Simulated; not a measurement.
# BP (F-43m): V_P, q = +2

Wanted: the geometry of V_P at charge +2 in BP (F-43m), and the states that it brings. We take a cell of 54 host atoms with 1 P taken out.

Calculated with an electronic-structure code; plane-wave PAW DFT, r2SCAN; relaxation and single points of a defect supercell at fixed charge in a uniform background.

## Step 1: The structure

The cell holds 53 atoms: 27 B and 26 P. Its edges and angles: a = 9.479 Å, b = 9.479 Å, c = 9.479 Å, α = 60.0°, β = 60.0°, γ = 60.0°. It derives from BP (space group F-43m). Nearest the centre at fractional (0.250, 0.583, 0.583): B34 at 1.93 Å, B28 at 1.93 Å, B16 at 1.93 Å, B32 at 1.93 Å, P15 at 3.16 Å, P25 at 3.16 Å, P21 at 3.16 Å, P6 at 3.16 Å. The cell carries charge +2.

The host's dielectric constants go in as inputs: 9.31 for the electrons alone, 9.42 with the ions, computed on the host (DFPT, PBEsol, on the r2SCAN cell), and a cell off the functional's own equilibrium shifts the ionic part.

The relaxed host is scaled by −1.5 % along all axes; the dielectric constants are those of the unstrained host.

The cell's shortest repeat is 9.5 Å.

The total moment is held at 1 μB.

## Step 2: Geometry, r2SCAN

Each atom starts 0.05 Å or so off its site in a random direction: a symmetric start keeps its symmetry, and would miss off-centre moves and Jahn–Teller distortions. Forces are taken on a 2×2×2 shifted mesh. The cell holds 2 electrons fewer than the neutral one, with a uniform background that keeps it neutral on the whole. The electron count is odd, so at least one spin is unpaired; this run locks the moment at 1 μB.

File qp2_M1.relax/input.yaml:

```yaml
crystal:
  lattice:
    - [0.0, 6.70248788, 6.70248788]
    - [6.70248788, 0.0, 6.70248788]
    - [6.70248788, 6.70248788, 0.0]
  atoms:
    - { symbol: B, position: [0.0, 0.0, 0.0] }
    - { symbol: P, position: [0.25, 0.25, 0.25] }
    - { symbol: B, position: [0.0, 0.0, 0.33333333] }
    - { symbol: P, position: [0.25, 0.25, 0.58333333] }
    - { symbol: B, position: [0.0, 0.0, 0.66666667] }
    - { symbol: P, position: [0.25, 0.25, 0.91666667] }
    - { symbol: B, position: [0.0, 0.33333333, 0.0] }
    - { symbol: P, position: [0.25, 0.58333333, 0.25] }
    - { symbol: B, position: [0.0, 0.33333333, 0.33333333] }
    - { symbol: B, position: [0.0, 0.33333333, 0.66666667] }
    - { symbol: P, position: [0.25, 0.58333333, 0.91666667] }
    - { symbol: B, position: [0.0, 0.66666667, 0.0] }
    - { symbol: P, position: [0.25, 0.91666667, 0.25] }
    - { symbol: B, position: [0.0, 0.66666667, 0.33333333] }
    - { symbol: P, position: [0.25, 0.91666667, 0.58333333] }
    - { symbol: B, position: [0.0, 0.66666667, 0.66666667] }
    - { symbol: P, position: [0.25, 0.91666667, 0.91666667] }
    - { symbol: B, position: [0.33333333, 0.0, 0.0] }
    - { symbol: P, position: [0.58333333, 0.25, 0.25] }
    - { symbol: B, position: [0.33333333, 0.0, 0.33333333] }
    - { symbol: P, position: [0.58333333, 0.25, 0.58333333] }
    - { symbol: B, position: [0.33333333, 0.0, 0.66666667] }
    - { symbol: P, position: [0.58333333, 0.25, 0.91666667] }
    - { symbol: B, position: [0.33333333, 0.33333333, 0.0] }
    - { symbol: P, position: [0.58333333, 0.58333333, 0.25] }
    - { symbol: B, position: [0.33333333, 0.33333333, 0.33333333] }
    - { symbol: P, position: [0.58333333, 0.58333333, 0.58333333] }
    - { symbol: B, position: [0.33333333, 0.33333333, 0.66666667] }
    - { symbol: P, position: [0.58333333, 0.58333333, 0.91666667] }
    - { symbol: B, position: [0.33333333, 0.66666667, 0.0] }
    - { symbol: P, position: [0.58333333, 0.91666667, 0.25] }
    - { symbol: B, position: [0.33333333, 0.66666667, 0.33333333] }
    - { symbol: P, position: [0.58333333, 0.91666667, 0.58333333] }
    - { symbol: B, position: [0.33333333, 0.66666667, 0.66666667] }
    - { symbol: P, position: [0.58333333, 0.91666667, 0.91666667] }
    - { symbol: B, position: [0.66666667, 0.0, 0.0] }
    - { symbol: P, position: [0.91666667, 0.25, 0.25] }
    - { symbol: B, position: [0.66666667, 0.0, 0.33333333] }
    - { symbol: P, position: [0.91666667, 0.25, 0.58333333] }
    - { symbol: B, position: [0.66666667, 0.0, 0.66666667] }
    - { symbol: P, position: [0.91666667, 0.25, 0.91666667] }
    - { symbol: B, position: [0.66666667, 0.33333333, 0.0] }
    - { symbol: P, position: [0.91666667, 0.58333333, 0.25] }
    - { symbol: B, position: [0.66666667, 0.33333333, 0.33333333] }
    - { symbol: P, position: [0.91666667, 0.58333333, 0.58333333] }
    - { symbol: B, position: [0.66666667, 0.33333333, 0.66666667] }
    - { symbol: P, position: [0.91666667, 0.58333333, 0.91666667] }
    - { symbol: B, position: [0.66666667, 0.66666667, 0.0] }
    - { symbol: P, position: [0.91666667, 0.91666667, 0.25] }
    - { symbol: B, position: [0.66666667, 0.66666667, 0.33333333] }
    - { symbol: P, position: [0.91666667, 0.91666667, 0.58333333] }
    - { symbol: B, position: [0.66666667, 0.66666667, 0.66666667] }
    - { symbol: P, position: [0.91666667, 0.91666667, 0.91666667] }
  host:
    repeats: [3, 3, 3]
    atoms:
      - { symbol: B, position: [0.0, 0.0, 0.0] }
      - { symbol: P, position: [0.75, 0.75, 0.75] }
total_charge: 2
basis:
  ecutwfc: 500
  xc_grid: 2
hamiltonian:
  xc: r2scan
  pseudopotentials: { kind: paw, paw: { folder: soft_1 } }
kpoints:
  mp_grid: { grid: [2, 2, 2], shift: [0.5, 0.5, 0.5] }
magnetization:
  spin_polarized: true
  initial_magnetization: 1
  spin_locking: { lock_magnetization: hard }
scf:
  occupations: { method: fixed }
  max_iter: 60
output:
  forces: true
  charged_corrections:
    epsilon: 9.31
    static_epsilon: 9.42
    defect_position: [0.25, 0.583333, 0.583333]
relax:
  f_tol: 0.02
  max_steps: 80
  random_displacement: { amplitude: 0.05, seed: 744 }
checkpoint:
  write: "../qp2_M1.relax.run"
  compress: false
  write_wavefunctions: true
  write_every: 100000
```

On the command line:

```sh
dft run input.yaml --threads 4 --pin off --max-ram 7536MiB --backend cpu --events-out ev --progress --plain --runs-dir out
```

Numbers of over 12 decimals in the logs are rounded to 6 here.

Output:

```text
[... repeated set-up lines and file paths are left out, and long positions are rounded to six places ...]
Warning: This run holds its total moment fixed (magnetization.spin_locking.lock_magnetization: hard) and mixes its density by anderson or broyden (scf.mixing.algorithm, typed or taken by auto). [...]
Engine: dft, aarch64-unknown-linux-gnu
Pseudopotentials: kind: paw
Pseudopotential: B, paw, valence charge 3, recommended cutoff 500 eV (meta_gga), soft_1/B.paw
Pseudopotential: P, paw, valence charge 5, recommended cutoff 500 eV (meta_gga), soft_1/P.paw
Functional definition: r2SCAN
  parameter k0 = 0.174
  parameter k1 = 0.065
  parameter a1 = 4.9479
  exchange = r2scan_x(k0 = k0, k1 = k1, a1 = a1)
  correlation = r2scan_c
Crystal: 53 atoms, lattice volume = 602.196 Å³
Basis set: ecut = 500 eV, 15353 PW (Γ), exchange–correlation on 144×144×144 points (8 copies of the dense FFT grid, shifted against one another)
Bands: 158, of which v1, the nominal top of the filled ones, is band 105 counted from 1 (104 counted from 0)
Symmetry: 1 space group operations
k-points: 4 of 8 (time reversal used)
Non-local potential: B, projectors of the file, l = 0: 2, l = 1: 2, l = 2: 1
Non-local potential: P, projectors of the file, l = 0: 2, l = 1: 2, l = 2: 1
PAW form: soft (Blöchl's): semilocal exchange-correlation on the pseudo side does not see the compensation charge
PAW frozen core: B, regenerated for the run's functional (the file was generated under x = pbe(κ = 0.804, μ = 0.219515), c = pbe(β = 0.066725))
PAW frozen core: P, regenerated for the run's functional (the file was generated under x = pbe(κ = 0.804, μ = 0.219515), c = pbe(β = 0.066725))
PAW one-centre angular grid: B, 302 points (default); XC on 223 of its mesh's 2233 points in the sphere
PAW one-centre angular grid: P, 302 points (default); XC on 160 Gauss nodes
Initial density: superposition of atomic densities (chi_scale 0.1, normalization cell)
Starting moments: Σ|m| = 1 μB on 53 of 53 sites
Initial wavefunctions: pseudopotential atomic-orbital guess
Functional: x = r2scan, c = r2scan; τ floored in thin density (d = 2e-4 eV/Å³)
SCF iter   1: F=—  HF=-24013.419560 eV  |F-HF|=—  |Δ(HF+E_count)|=         —  Δρ=4.55e-2 (↑4.54e-2 ↓4.55e-2)  dr2=5.57e1  dr2_τ=1.47e0  dr2_m=1.44e-2  M=1.000 μB ∫|m|=1.001 μB  β_m=1.20  ethr=3.10e-3  ⟨swp⟩=5.0  Hψ=4476  notcnv=0  defer=396
preconditioner: auto → Resta (q_TF=auto, 2.287 Å⁻¹)  ε∞=4.5  [insulator: Δε(μ)=0.057 eV  Ē_g=11.777 eV  n_scr=112 (ndim 8)  ℏωp=21.9 eV  f_vac=0.000  ε∞_Penn≈4.5]
spin=Collinear: Resta preconditioning applied to the charge; magnetization (m = ρ↑ − ρ↓) channel mixes plain (no charge-response kernel on spin).
SCF iter   2: F=—  HF=-24005.944028 eV  |F-HF|=—  |Δ(HF+E_count)|=    7.48e0  Δρ=3.15e-2 (↑3.15e-2 ↓3.09e-2)  dr2=2.39e1  dr2_τ=5.47e-2  dr2_m=7.43e-3  M=1.000 μB ∫|m|=1.045 μB  β_m=1.20  ethr=3.10e-3  ⟨swp⟩=2.5  Hψ=2115  notcnv=0  defer=409  κ⁻¹=1.0e0(r=1)
SCF iter   3: F=—  HF=-24002.379631 eV  |F-HF|=—  |Δ(HF+E_count)|=    3.56e0  Δρ=1.17e-2 (↑1.14e-2 ↓1.17e-2)  dr2=3.02e0  dr2_τ=1.18e-2  dr2_m=5.78e-3  M=1.000 μB ∫|m|=1.138 μB  β_m=1.20  ethr=3.10e-3  ⟨swp⟩=2.5  Hψ=1751  notcnv=0  defer=407  κ⁻¹=6.6e-2(r=2)
SCF iter   4: F=—  HF=-24002.237374 eV  |F-HF|=—  |Δ(HF+E_count)|=   1.42e-1  Δρ=5.13e-3 (↑5.07e-3 ↓5.13e-3)  dr2=6.94e-1  dr2_τ=2.05e-3  dr2_m=4.77e-4  M=1.000 μB ∫|m|=1.094 μB  β_m=1.20  ethr=1.45e-3  ⟨swp⟩=3.0  Hψ=1807  notcnv=0  defer=410  κ⁻¹=9.8e-3(r=3)
SCF iter   5: F=—  HF=-24002.211549 eV  |F-HF|=—  |Δ(HF+E_count)|=   2.58e-2  Δρ=1.48e-3 (↑1.44e-3 ↓1.48e-3)  dr2=4.91e-2  dr2_τ=3.15e-4  dr2_m=6.28e-4  M=1.000 μB ∫|m|=1.062 μB  β_m=1.20  ethr=3.32e-4  ⟨swp⟩=3.5  Hψ=1840  notcnv=0  defer=412  κ⁻¹=8.6e-4(r=4)
SCF iter   6: F=—  HF=-24002.221311 eV  |F-HF|=—  |Δ(HF+E_count)|=   9.76e-3  Δρ=7.58e-4 (↑7.58e-4 ↓7.47e-4)  dr2=1.14e-2  dr2_τ=1.40e-4  dr2_m=4.74e-5  M=1.000 μB ∫|m|=1.072 μB  β_m=1.20  ethr=2.35e-5  ⟨swp⟩=3.2  Hψ=1499  notcnv=0  defer=412  κ⁻¹=2.8e-4(r=5)
SCF iter   7: F=—  HF=-24002.224881 eV  |F-HF|=—  |Δ(HF+E_count)|=   3.57e-3  Δρ=3.70e-4 (↑3.70e-4 ↓3.45e-4)  dr2=1.57e-3  dr2_τ=4.25e-5  dr2_m=2.99e-5  M=1.000 μB ∫|m|=1.075 μB  β_m=1.20  ethr=5.45e-6  ⟨swp⟩=2.9  Hψ=1582  notcnv=0  defer=412  κ⁻¹=3.6e-5(r=6)
SCF iter   8: F=—  HF=-24002.225560 eV  |F-HF|=—  |Δ(HF+E_count)|=   6.78e-4  Δρ=1.95e-4 (↑1.86e-4 ↓1.95e-4)  dr2=4.99e-4  dr2_τ=1.03e-5  dr2_m=3.70e-6  M=1.000 μB ∫|m|=1.070 μB  β_m=1.20  ethr=7.50e-7  ⟨swp⟩=2.0  Hψ=1829  notcnv=0  defer=412  κ⁻¹=7.7e-6(r=7)
SCF iter   9: F=—  HF=-24002.225841 eV  |F-HF|=—  |Δ(HF+E_count)|=   2.81e-4  Δρ=4.76e-5 (↑4.02e-5 ↓4.76e-5)  dr2=2.41e-5  dr2_τ=3.01e-7  dr2_m=2.20e-6  M=1.000 μB ∫|m|=1.069 μB  β_m=1.20  ethr=2.39e-7  ⟨swp⟩=2.2  Hψ=1554  notcnv=0  defer=412  κ⁻¹=1.7e-6(r=8)
SCF iter  10: F=—  HF=-24002.225869 eV  |F-HF|=—  |Δ(HF+E_count)|=   2.80e-5  Δρ=1.69e-5 (↑1.69e-5 ↓1.59e-5)  dr2=5.44e-6  dr2_τ=1.03e-7  dr2_m=1.29e-7  M=1.000 μB ∫|m|=1.070 μB  β_m=1.20  ethr=4.78e-9  ⟨swp⟩=4.9  Hψ=3616  notcnv=0  κ⁻¹=2.6e-7(r=8)
SCF iter  11: F=—  HF=-24002.225868 eV  |F-HF|=—  |Δ(HF+E_count)|=   4.20e-7  Δρ=8.47e-6 (↑8.47e-6 ↓8.14e-6)  dr2=1.33e-6  dr2_τ=4.43e-8  dr2_m=3.24e-8  M=1.000 μB ∫|m|=1.070 μB  β_m=1.20  ethr=2.60e-9  ⟨swp⟩=4.0  Hψ=2987  notcnv=0  κ⁻¹=5.4e-7(r=8)
SCF iter  12: F=-24002.225868 eV  HF=-24002.225868 eV  |F-HF|=3.47e-8  |Δ(HF+E_count)|=   3.12e-7  Δρ=3.68e-6 (↑3.12e-6 ↓3.68e-6)  dr2=2.45e-7  dr2_τ=6.52e-9  dr2_m=7.30e-9  M=1.000 μB ∫|m|=1.070 μB  ethr=6.38e-10  ⟨swp⟩=3.0  Hψ=2518  notcnv=0
SCF 1 converged in 12 iterations: F = -24002.225868 eV  dr2 = 2.45e-7
  greatest PAW one-centre occupation: 0.768 electrons in one spin orbital (limit 2), on the P atom at site 52 (counted from 0), in its partial waves of l = 0
relax step   1: F+E_penalty+E_count = -24002.22586816 eV  Δ(F+E_penalty+E_count) = +0.000e0 eV  max|allowed force component| = 2.332e0 eV/Å  Δτ_max = 0.0000 Å  (12 SCF iters, dr2 threshold 1.00e-5 eV, accepted)
[... the SCF cycles and remarks between the steps are left out from here to the last step ...]
relax step   2: F+E_penalty+E_count = -24003.63429942 eV  Δ(F+E_penalty+E_count) = -1.408e0 eV  max|allowed force component| = 8.987e-1 eV/Å  Δτ_max = 0.0956 Å  (6 SCF iters, dr2 threshold 1.00e-4 eV, accepted)
relax step   3: F+E_penalty+E_count = -24004.03792774 eV  Δ(F+E_penalty+E_count) = -4.036e-1 eV  max|allowed force component| = 1.339e-1 eV/Å  Δτ_max = 0.0468 Å  (8 SCF iters, dr2 threshold 5.05e-5 eV, accepted)
[...]
SCF iter   3: F=—  HF=-24004.227248 eV  |F-HF|=—  |Δ(HF+E_count)|=   2.09e-5  Δρ=4.00e-5 (↑3.96e-5 ↓4.00e-5)  dr2=2.47e-5  dr2_τ=7.29e-8  dr2_m=4.54e-8  M=1.000 μB ∫|m|=1.124 μB  β_m=1.20  ethr=8.96e-8  ⟨swp⟩=2.4  Hψ=1349  notcnv=0  defer=411  κ⁻¹=1.1e-1(r=2)
SCF iter   4: F=—  HF=-24004.227055 eV  |F-HF|=—  |Δ(HF+E_count)|=   1.93e-4  Δρ=1.76e-5 (↑1.76e-5 ↓1.74e-5)  dr2=6.27e-6  dr2_τ=1.50e-8  dr2_m=2.47e-8  M=1.000 μB ∫|m|=1.124 μB  β_m=1.20  ethr=1.18e-8  ⟨swp⟩=2.4  Hψ=1492  notcnv=0  defer=409  κ⁻¹=7.9e-3(r=3)
SCF iter   5: F=—  HF=-24004.227056 eV  |F-HF|=—  |Δ(HF+E_count)|=   1.03e-6  Δρ=5.15e-6 (↑4.63e-6 ↓5.15e-6)  dr2=4.31e-7  dr2_τ=2.28e-9  dr2_m=1.42e-8  M=1.000 μB ∫|m|=1.124 μB  β_m=1.20  ethr=3.00e-9  ⟨swp⟩=2.5  Hψ=1517  notcnv=0  defer=409  κ⁻¹=8.6e-4(r=4)
SCF iter   6: F=—  HF=-24004.227056 eV  |F-HF|=—  |Δ(HF+E_count)|=   1.92e-7  Δρ=2.83e-6 (↑2.59e-6 ↓2.83e-6)  dr2=1.77e-7  dr2_τ=5.02e-10  dr2_m=2.38e-9  M=1.000 μB ∫|m|=1.124 μB  β_m=1.20  ethr=4.78e-11  ⟨swp⟩=4.5  Hψ=3545  notcnv=0  κ⁻¹=3.5e-4(r=5)
SCF iter   7: F=—  HF=-24004.227057 eV  |F-HF|=—  |Δ(HF+E_count)|=   5.80e-8  Δρ=1.09e-6 (↑1.09e-6 ↓1.05e-6)  dr2=3.79e-8  dr2_τ=1.22e-10  dr2_m=5.52e-10  M=1.000 μB ∫|m|=1.124 μB  β_m=1.20  ethr=4.78e-11  ⟨swp⟩=4.6  Hψ=3570  notcnv=0  κ⁻¹=5.2e-5(r=6)
SCF iter   8: F=-24004.227057 eV  HF=-24004.227057 eV  |F-HF|=1.19e-9  |Δ(HF+E_count)|=   6.02e-9  Δρ=4.92e-7 (↑4.51e-7 ↓4.92e-7)  dr2=6.47e-9  dr2_τ=4.26e-11  dr2_m=1.53e-10  M=1.000 μB ∫|m|=1.124 μB  ethr=1.81e-11  ⟨swp⟩=3.6  Hψ=2835  notcnv=0
SCF 10 converged in 8 iterations: F = -24004.227057 eV  dr2 = 6.47e-9
relax step  10: F+E_penalty+E_count = -24004.22705654 eV  Δ(F+E_penalty+E_count) = -3.547e-4 eV  max|allowed force component| = 9.391e-3 eV/Å  Δτ_max = 0.0053 Å  (8 SCF iters, accepted)
NSCF: frozen V_eff on 4 k-points
the band table was solved once a step of the walk had ended and its energy, with any forces and stress, was formed, with the checks that follow a solve (7840 applications of the Hamiltonian). They found nothing against the state; [...]
iter 1 solved again at ethr=3.09e-12 eV; its pass at ethr=3.10e-3 eV (dr2=6.46e-9 eV) is discarded
SCF iter   1: F=—  HF=-24004.227057 eV  |F-HF|=—  |Δ(HF+E_count)|=         —  Δρ=4.92e-7 (↑4.50e-7 ↓4.92e-7)  dr2=6.45e-9  dr2_τ=4.26e-11  dr2_m=1.52e-10  M=1.000 μB ∫|m|=1.124 μB  β_m=1.20  ethr=3.09e-12  ⟨swp⟩=1.0  Hψ=3520  notcnv=0
SCF iter   2: F=-24004.227057 eV  HF=-24004.227057 eV  |F-HF|=8.22e-10  |Δ(HF+E_count)|=   1.50e-9  Δρ=3.42e-7 (↑3.42e-7 ↓3.42e-7)  dr2=3.71e-9  dr2_τ=1.29e-11  dr2_m=6.74e-12  M=1.000 μB ∫|m|=1.124 μB  ethr=3.08e-12  ⟨swp⟩=2.6  Hψ=2139  notcnv=0
SCF 11 converged in 2 iterations: F = -24004.227057 eV  dr2 = 3.71e-9
NSCF: frozen V_eff on 4 k-points
the band table was solved once a step of the walk had ended and its energy, with any forces and stress, was formed, with the checks that follow a solve (4765 applications of the Hamiltonian). They found nothing against the state; [...]
SCF converged after 2 iterations
Stability not checked: this state was not tested for a lower state beside it, because the mixer in use, unlike msr1, does not test its closes by its own steps (another_mixer; see scf.mixing.algorithm and scf.lower_state_search)
Magnetization: 1.0000 μB (105.0000 up, 104.0000 down)
Absolute magnetization: 1.1266 μB (∫|ρ↑−ρ↓|, with the PAW one-centre terms)
Spin contamination: 0.0126 ħ² per cell (⟨S²⟩ above its minimum at these occupations)
Per-site moments (μB) at R_I (Å): [(0.00537703, 0.795552), (0.000995898, 0.796273), (0.00378583, 0.793408), [... 50 left out ...]
Free energy (F): -24004.227057 eV
Harris-Foulkes:  -24004.227057 eV  (|F-HF|=8.22e-10)
Internal energy: -24004.227057 eV  (E = F + TS)
E sigma→0 (E₀):  -24004.227057 eV
Fermi energy:    8.992476 (↑ 8.975907, ↓ 8.992476) eV
--- Per-component energies (eV) ---
  E_band       = 509.371155
  E_kinetic    = 3202.022482
  E_local      = -1812.645289  (includes V_loc(G=0)·N_el)
  E_nonlocal   = 1022.790112
  E_hartree    = 552.388607
  E_xc         = -2665.813350
  E_vxc        = -2867.871706  (∫ρ·V_xc dr)
  E_paw        = -16867.523197  (= ΣΔE_a)
  E_vpaw       = -269.775017  (= ΣTr[D̂ρ^β])
  E_aug_tail   = 0.000008  (compensation charges beyond the density's cutoff)
  E_vtau       = 130.073842  (kinetic-family band-sum trace: ∫τ·v_τ [+ j·A + Jᵃ·Aᵃ] dr)
  E_ewald      = -7432.586591
  E_core_change = -2.859838  (= ΣΔE_core)
  E_smearing   = -0.000000  (= −TS)
  E_closure    = 0.000000  (closes the sum)
  E_deformation_potential = 33.192205  (in the stress; not in F)
  Σ components = -24004.227057   (vs F -24004.227057, Δ=0.00e0)
--- Forces (eV/Å), atoms counted from 1 ---
  atom   1  B      0.00329251    -0.00145773    -0.00213353
  atom   2  P      0.00172578    -0.00012508    -0.00249200
  [... 3 atoms left out ...]
  atom   6  P     -0.00938643     0.00304257    -0.00026122
  [... 4 atoms left out ...]
  atom  11  P      0.00455181     0.00323425     0.00199607
  [... 1 atom left out ...]
  atom  13  P     -0.00563739     0.00102579     0.00312711
  [... 1 atom left out ...]
  atom  15  P      0.00244996     0.00171203     0.00184000
  atom  16  B      0.00141780     0.00037607     0.00596047
  [... 10 atoms left out ...]
  atom  27  P      0.00284884     0.00659584     0.00420416
  atom  28  B     -0.00108055    -0.00030586    -0.00255787
  [... 3 atoms left out ...]
  atom  32  B      0.00259132    -0.00127823    -0.00016794
  [... 1 atom left out ...]
  atom  34  B      0.00135197    -0.00554501    -0.00233543
  [... 16 atoms left out ...]
  atom  51  P     -0.00060660     0.00340957    -0.00210770
  [... 2 atoms left out ...]
  max |Σ_I F_I| component: 5.16e-4 eV/Å
--- Charged-cell corrections in eV (Makov–Payne, q = +2.000 e, ε = 9.420) ---
  F (periodic)     = -24004.227057  (uncorrected; the corrections below are reported, never added to it)
  E_corr1          = +1.045662  (monopole, q²α_M/2εL)
  F Makov-Payne    = -24003.181395  (F + E_corr1; no measured alignment; for a localised charge, not one spread in a band: unchecked)
  no potential alignment in this run, which stands beside a crystal: run the host's input off dft write-host-input, and read the two finished runs by dft place-levels (neither reads a slab, a wire or a sheet, whose cell leaves a vacuum)
--- Band table (eV; the first three rows and the last of 8) ---
  k-point 0 ↑: bands = ["-6.9974", "-5.9523", "-5.3218", "-5.3214", [... 150 left out ...] "15.6869", "15.8632", "16.2644", "16.2683"]
  k-point 1 ↑: bands = ["-6.6488", "-6.2945", "-5.9288", "-5.6494", [... 150 left out ...] "15.9620", "15.9836", "16.1087", "16.1395"]
  [... further k-points left out ...]
--- Relaxed structure (10 steps of the walk, 8 accepted, 0 SCFs on fresh bases) ---
  F+E_penalty+E_count = -24004.22705654 eV   max|allowed force component| = 9.391e-3 eV/Å
  atoms:
    - { symbol: B, position: [0.000170, -0.000564, -0.000516] }
    - { symbol: P, position: [0.249771, 0.249781, 0.249784] }
    [... 3 atoms left out ...]
    - { symbol: P, position: [0.247900, 0.252168, 0.918151] }
    [... 4 atoms left out ...]
    - { symbol: P, position: [0.247926, 0.580858, 0.917743] }
    [... 1 atom left out ...]
    - { symbol: P, position: [0.247921, 0.918119, 0.252157] }
    [... 1 atom left out ...]
    - { symbol: P, position: [0.247926, 0.917737, 0.580878] }
    - { symbol: B, position: [-0.030025, 0.676348, 0.676418] }
    [... 10 atoms left out ...]
    - { symbol: P, position: [0.584557, 0.581044, 0.581046] }
    - { symbol: B, position: [0.343443, 0.302934, 0.676388] }
    [... 3 atoms left out ...]
    - { symbol: B, position: [0.343488, 0.676373, 0.302875] }
    [... 1 atom left out ...]
    - { symbol: B, position: [0.342633, 0.675427, 0.675465] }
    [... 16 atoms left out ...]
    - { symbol: P, position: [0.919420, 0.918097, 0.580743] }
    [... 2 atoms left out ...]
```

The job ended after 11 min (4 threads of Arm Neoverse V2, shared host; peak memory 3.3 GiB).

Step by step:

| step | energy less that of the first step (eV) | largest force component (eV/Å) |
| --- | --- | --- |
| 1 | 0.0000 | 2.3318 |
| 2 | -1.4084 | 0.8987 |
| 3 | -1.8121 | 0.1339 |
| 4 | -1.7928 | 0.2654 |
| 5 | -1.8184 | 0.0489 |
| 6 | -1.8244 | 0.3053 |
| 7 | -1.9740 | 0.2218 |
| 8 | -1.9719 | 0.1982 |
| 9 | -2.0008 | 0.0290 |
| 10 | -2.0012 | 0.0094 |

Relaxation steps 4, 8 were tried and not accepted.

The atoms that moved most (Å, from the sites as typed, ahead of the random displacement, the mean shift of all atoms taken out):

| atom | dx | dy | dz | length |
| --- | --- | --- | --- | --- |
| B16 | 0.136 | -0.134 | -0.134 | 0.233 |
| B32 | -0.133 | -0.134 | 0.135 | 0.233 |
| B28 | -0.133 | 0.135 | -0.134 | 0.232 |
| B34 | 0.123 | 0.123 | 0.123 | 0.213 |
| P47 | -0.002 | 0.030 | 0.003 | 0.031 |
| P4 | 0.004 | -0.030 | 0.003 | 0.031 |
| P25 | 0.004 | 0.030 | -0.003 | 0.031 |
| P21 | 0.004 | -0.003 | 0.030 | 0.031 |

The largest force component ends at 0.0094 eV/Å, within the tolerance of 0.02 eV/Å. The energy fell by 2.00 eV, counted from the randomly displaced start.

Neighbours of the ideal centre at the end:

| atom | distance (Å) |
| --- | --- |
| B34 | 2.143 |
| B16 | 2.167 |
| B28 | 2.170 |
| B32 | 2.171 |
| P11 | 3.148 |
| P15 | 3.148 |
| P27 | 3.150 |
| P47 | 3.153 |
| P51 | 3.153 |
| P13 | 3.156 |
| P6 | 3.156 |
| P25 | 3.157 |
| P21 | 3.157 |
| P45 | 3.158 |
| P8 | 3.160 |
| P4 | 3.160 |

[end of part 1 of 2]

[Logs are printed without paths, hosts, clocks, repeated set-up lines and the standing remarks that a program may print on its own settings, such as how far it seeks lower states.]

[Hosts, paths, dates, database ids (printed as entryN), source tags and the programs' standing remarks are cut or masked in the printed files.]

[A defect's name tells the site on which it was built; relaxed atoms can leave that site.]

[For some hosts the program warned that the k-mesh of the response run may be too coarse for force constants and the static dielectric constant; such warnings are not shown here.]
